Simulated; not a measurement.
# Monolayer T-MgI2: surface electronic structure, part 2 of 4

How far below the vacuum do the levels of monolayer T-MgI2 lie, and where along the normal do they sit?

DFT, PBEsol, plane-wave PAW, default files, scalar-relativistic (the session's first sound run).

So far: The structure; The crystal that the slab is cut from.

### Step 3. Relaxing the atoms

System of this step: MgI2. The cell holds 3 atoms: 2 I and 1 Mg. Its edges and angles: a = 4.140 Å, b = 4.140 Å, c = 18.440 Å, α = 90.0°, β = 90.0°, γ = 120.0°. It derives from MgI2. How the cell was made: sheets cut from a layered crystal; 1 sheet. Regions: L1, 1 atom (1 I); L2, 1 atom (1 Mg); L3, 1 atom (1 I). Vacuum lies along c.

The cut or typed positions aren't at rest, and spectra shift with geometry, so the relaxation comes first. A dispersion term is on.

input.yaml

```yaml
crystal:
  lattice:
    - [4.14, 0.0, 0.0]
    - [-2.07, 3.585345172, 0.0]
    - [0.0, 0.0, 18.44]
  atoms:
    - { symbol: I, position: [0.333333333, 0.666666667, 0.593275488] }
    - { symbol: Mg, position: [0.0, 0.0, 0.5] }
    - { symbol: I, position: [0.666666667, 0.333333333, 0.406724512] }
kpoints:
  mp_grid: { grid: [6, 6, 1] }
scf:
  occupations: { method: fermi_dirac, width: 0.02 }
  n_extra_bands: 8
hamiltonian:
  xc: pbesol
  pseudopotentials: { kind: paw }
  dispersion: d3bj
output:
  forces: true
  write_potential: true
  volumetric_format: []
relax:
  f_tol: 0.03
  max_steps: 45
  cell: { fix: [c, alpha, beta] }
```

Command:

```console
dft run input.yaml --threads 2 --pin off --max-ram 4096MiB --backend cpu --events-out ev --progress --plain --runs-dir out
```

Numbers of over 12 decimals in the logs are rounded to 6 here.

What it wrote:

```text
[...]
Crystal: 3 atoms, lattice volume = 273.711 Å³
Basis set: ecut = 420 eV, 5269 PW (Γ), exchange–correlation on 60×60×250 points (8 copies of the dense FFT grid, shifted against one another)
Bands: 30, of which v1, the nominal top of the filled ones, is band 22 counted from 1 (21 counted from 0)
Symmetry: 12 space group operations
[...]
k-points: 7 of 36
[...]
SCF iter   1: F=—  HF=-16780.364963 eV  |F-HF|=—  |Δ(HF+E_count)|=         —  Δρ=1.35e-3  dr2=4.56e-3  ethr=1.77e-3  ⟨swp⟩=10.3  Hψ=1220  notcnv=0
[...]
SCF iter   7: F=-16780.364635 eV  HF=-16780.364635 eV  |F-HF|=2.23e-8  |Δ(HF+E_count)|=   3.75e-7  Δρ=1.44e-6  dr2=1.08e-8  ethr=2.27e-10  ⟨swp⟩=10.0  Hψ=1168  notcnv=0
SCF 1 converged in 7 iterations: F = -16780.364635 eV  dr2 = 1.08e-8
[...]
relax step   1: F+E_penalty+E_count = -16780.36463535 eV  Δ(F+E_penalty+E_count) = +0.000e0 eV  max|allowed force component| = 3.110e-1 eV/Å  Δτ_max = 0.0000 Å  P = -0.614 GPa  Ω = 273.711 Å³  fix = [c, alpha, beta]  reactions: c -0.632 GPa  (7 SCF iters, dr2 threshold 1.00e-7 eV, accepted)
Crystal: 3 atoms, lattice volume = 270.848 Å³
Basis set: ecut = 420 eV, 5245 PW (Γ), exchange–correlation on 60×60×250 points (8 copies of the dense FFT grid, shifted against one another)
[...]
iter 1 solved again at ethr=2.51e-5 eV; its pass at ethr=3.10e-3 eV (dr2=1.10e-2 eV) is discarded
SCF iter   1: F=—  HF=-16780.390111 eV  |F-HF|=—  |Δ(HF+E_count)|=         —  Δρ=1.98e-3  dr2=1.86e-2  ethr=2.51e-5  ⟨swp⟩=3.6  Hψ=1315  notcnv=0
eigensolver tolerance schedule calibrated: the retry pair's looser diagonalisation under-reported the residual by θ = 0.41 (0.19/decade); ethr = c·dr2/N_el runs at the constant in force after the calibration composes with the one it found (an armed cap, an earlier calibration), c = 2.7e-2
[...]
SCF iter   2: F=—  HF=-16780.385799 eV  |F-HF|=—  |Δ(HF+E_count)|=   4.31e-3  Δρ=8.71e-4  dr2=1.84e-3  ethr=1.12e-5  ⟨swp⟩=4.0  Hψ=558  notcnv=0
[...]
SCF iter   6: F=-16780.385336 eV  HF=-16780.385336 eV  |F-HF|=1.04e-8  |Δ(HF+E_count)|=   2.71e-7  Δρ=2.18e-6  dr2=1.08e-8  ethr=1.81e-10  ⟨swp⟩=10.0  Hψ=1224  notcnv=0
SCF 2 converged in 6 iterations: F = -16780.385336 eV  dr2 = 1.08e-8
relax step   2: F+E_penalty+E_count = -16780.38533625 eV  Δ(F+E_penalty+E_count) = -2.070e-2 eV  max|allowed force component| = 1.682e-1 eV/Å  Δτ_max = 0.0893 Å  P = +0.043 GPa  Ω = 270.848 Å³  energy of the carried Pulay correction = +1.197e-4 eV  fix = [c, alpha, beta]  reactions: c +0.319 GPa  (6 SCF iters, dr2 threshold 3.00e-7 eV, accepted)
Crystal: 3 atoms, lattice volume = 267.834 Å³
Basis set: ecut = 420 eV, 5185 PW (Γ), exchange–correlation on 60×60×250 points (8 copies of the dense FFT grid, shifted against one another)
[...]
SCF iter   5: F=-16780.394293 eV  HF=-16780.394293 eV  |F-HF|=6.41e-8  |Δ(HF+E_count)|=   5.57e-7  Δρ=5.64e-6  dr2=6.64e-8  ethr=6.82e-10  ⟨swp⟩=10.3  Hψ=1252  notcnv=0
SCF 3 converged in 5 iterations: F = -16780.394293 eV  dr2 = 6.64e-8
relax step   3: F+E_penalty+E_count = -16780.39429345 eV  Δ(F+E_penalty+E_count) = -8.957e-3 eV  max|allowed force component| = 2.518e-3 eV/Å  Δτ_max = 0.0397 Å  P = -0.083 GPa  Ω = 267.834 Å³  energy of the carried Pulay correction = +2.471e-4 eV  fix = [c, alpha, beta]  reactions: c -0.001 GPa  (5 SCF iters, dr2 threshold 3.00e-7 eV, accepted)
[...]
relax step   4: F+E_penalty+E_count = -16780.39554863 eV  Δ(F+E_penalty+E_count) = -1.255e-3 eV  max|allowed force component| = 8.870e-3 eV/Å  Δτ_max = 0.0090 Å  P = -0.028 GPa  Ω = 265.339 Å³  energy of the carried Pulay correction = +3.536e-4 eV  fix = [c, alpha, beta]  reactions: c -0.024 GPa  (5 SCF iters, dr2 threshold 3.84e-8 eV, accepted)
[...]
SCF iter   1: F=—  HF=-16780.395195 eV  |F-HF|=—  |Δ(HF+E_count)|=         —  Δρ=1.48e-5  dr2=1.19e-7  ethr=7.32e-6  ⟨swp⟩=3.9  Hψ=1688  notcnv=0
eigensolver tolerance schedule: the retry pair's looser diagonalisation over-reported the residual by 27175.47 of it (diagonalisation noise at an unbounded share of the residual, at the tolerance the schedule requests for it); recorded, not acted on — ethr = c·dr2/N_el stays at c = 1.0e-1
[...]
SCF iter   2: F=—  HF=-16780.395175 eV  |F-HF|=—  |Δ(HF+E_count)|=   1.97e-5  Δρ=7.37e-6  dr2=5.02e-8  ethr=2.69e-10  ⟨swp⟩=4.0  Hψ=526  notcnv=0
[...]
SCF iter   6: F=-16780.395175 eV  HF=-16780.395175 eV  |F-HF|=1.09e-11  |Δ(HF+E_count)|=  4.37e-11  Δρ=1.87e-8  dr2=7.50e-13  ethr=1.00e-12  ⟨swp⟩=8.9  Hψ=1059  notcnv=0
SCF 5 converged in 6 iterations: F = -16780.395175 eV  dr2 = 7.50e-13
relax step   5: F+E_penalty+E_count = -16780.39517540 eV  Δ(F+E_penalty+E_count) = +3.732e-4 eV  max|allowed force component| = 8.858e-3 eV/Å  Δτ_max = 0.0000 Å  P = -0.028 GPa  Ω = 265.339 Å³  fix = [c, alpha, beta]  reactions: c -0.024 GPa  stress off target by 2.95e-2 GPa on what of the cell is left free  SCF on the basis re-selected at this cell (its energy is not comparable with the rows above)  (6 SCF iters)
basis re-selected at this cell: Δ(F+E_penalty+E_count) = +3.732e-4 eV, ΔP = +0.000 GPa vs the last step (what re-selecting the basis moved, of the pressure what is left beyond the Pulay correction that the steps carried, after the strain that the cell walked since its last selection, with what the two solves' SCF thresholds leave and, on support functions, any second-order correction that the steps lacked; it is no m [...]
SCF converged after 6 iterations
Free energy (F): -16780.395175 eV
[...]
Internal energy: -16780.395175 eV  (E = F + TS)
E sigma→0 (E₀):  -16780.395175 eV
Fermi energy:    -0.203503 eV
[...]
--- Forces (eV/Å), atoms counted from 1 ---
  atom   1  I      0.00000000     0.00000000    -0.00885760
  atom   2  Mg     0.00000000    -0.00000000     0.00000000
  atom   3  I      0.00000000    -0.00000000     0.00885760
  max |Σ_I F_I| component: 2.31e-18 eV/Å
--- Stress (GPa, compression-positive) ---
       -0.029511       0.000000      -0.000000
        0.000000      -0.029511      -0.000000
       -0.000000      -0.000000      -0.023710
  P = ⅓ Tr σ = -0.0276 GPa (-0.276 kbar)
--- Band table (eV; the first three rows and the last of 7) ---
  k-point 0: bands = [... 18 lower, -2.2773, -2.2773, -1.9932, -1.9932, 2.1260, 2.8666, 3.9562, 4.0426, ... 4 higher]
  k-point 1: bands = [... 18 lower, -2.8847, -2.6985, -2.5916, -2.1026, 2.8099, 3.4375, 4.0931, 4.1788, ... 4 higher]
  k-point 2: bands = [... 18 lower, -3.7184, -3.0479, -2.7297, -2.3859, 2.0683, 3.3600, 3.8494, 4.8046, ... 4 higher]
  k-point 6: bands = [... 18 lower, -4.6568, -4.1593, -2.9277, -2.9277, 2.3994, 4.2883, 4.2883, 6.0168, ... 4 higher]
--- Relaxed structure (4 steps of the walk, 4 accepted, 1 SCFs on fresh bases) ---
  F+E_penalty+E_count = -16780.39517540 eV   max|allowed force component| = 8.858e-3 eV/Å   (the final SCF, on the basis selected at the relaxed cell)
  cell:  # Å, volume = 265.3394 Å³
    - [4.076196, 0.0, 0]
    - [-2.038098, 3.530090, 0]
    - [0, 0, 18.44]
  atoms:
    - { symbol: I, position: [0.333333, 0.666667, 0.591072] }
    - { symbol: Mg, position: [0, 0, 0.5] }
    - { symbol: I, position: [0.666667, 0.333333, 0.408928] }
```

Wall time 8.5 s (2 threads of Arm Neoverse V2, shared host); peak memory 0.48 GiB; 16 s of CPU time.

The steps of the relaxation:

| step | energy less that of the first step (eV) | largest force component (eV/Å) | pressure (GPa) | volume (Å³) |
| --- | --- | --- | --- | --- |
| 1 | 0.0000 | 0.3110 | -0.61 | 273.71 |
| 2 | -0.0207 | 0.1682 | 0.04 | 270.85 |
| 3 | -0.0297 | 0.0025 | -0.08 | 267.83 |
| 4 | -0.0309 | 0.0089 | -0.03 | 265.34 |
| 5* | -0.0305 | 0.0089 | -0.03 | 265.34 |

Relaxation steps marked * repeat the geometry before them on a plane-wave basis chosen anew for their cell, so energy and pressure can jump there.

The run keeps the 12 symmetry operations that it works with, so distortions that break them were not tested.

| cell as run | before | after | change |
| --- | --- | --- | --- |
| a (Å) | 4.140 | 4.076 | -1.5 % |
| b (Å) | 4.140 | 4.076 | -1.5 % |

The atoms that moved most (Å, along periodic axes as changes of fractional coordinates times the final cell, across vacuum about the mean position):

| atom | dx | dy | dz | length |
| --- | --- | --- | --- | --- |
| I1 | 0.000 | 0.000 | -0.041 | 0.041 |
| I3 | 0.000 | 0.000 | 0.041 | 0.041 |

The relaxed structure:

```cif
data_structure
_symmetry_space_group_name_H-M 'P 1'
_symmetry_Int_Tables_number 1
_cell_length_a 4.0762
_cell_length_b 4.0762
_cell_length_c 18.4400
_cell_angle_alpha 90.000
_cell_angle_beta 90.000
_cell_angle_gamma 120.000
_cell_volume 265.34
loop_
_atom_site_label
_atom_site_type_symbol
_atom_site_fract_x
_atom_site_fract_y
_atom_site_fract_z
_atom_site_occupancy
I1 I 0.33333 0.66667 0.59107 1
Mg2 Mg 0.00000 0.00000 0.50000 1
I3 I 0.66667 0.33333 0.40893 1
```

This step gave:

- free energy: -16780.3952 eV
- Fermi energy: -0.2035 eV
- pressure: -0.02758 GPa
- gap on the k-mesh: 3.587 eV
- ionisation potential, upper face: 6.280 eV
- upper vacuum level less the lowest empty level (Kohn–Sham affinity): 2.693 eV
- ionisation potential, lower face: 6.280 eV

The relaxation ends with a largest force component of 0.0089 eV/Å.

[end of part 2 of 4]

[Logs are printed without paths, hosts, clocks, repeated set-up lines and the standing remarks that a program may print on its own settings, such as how far it seeks lower states.]

[Hosts, paths, dates, database ids (printed as entryN), source tags and the programs' standing remarks are cut or masked in the printed files.]

[Maps of the electrostatic potential energy from the program leave out the sawtooth potential of an applied field or a dipole correction, so their vacuum need not be flat; work functions include it.]
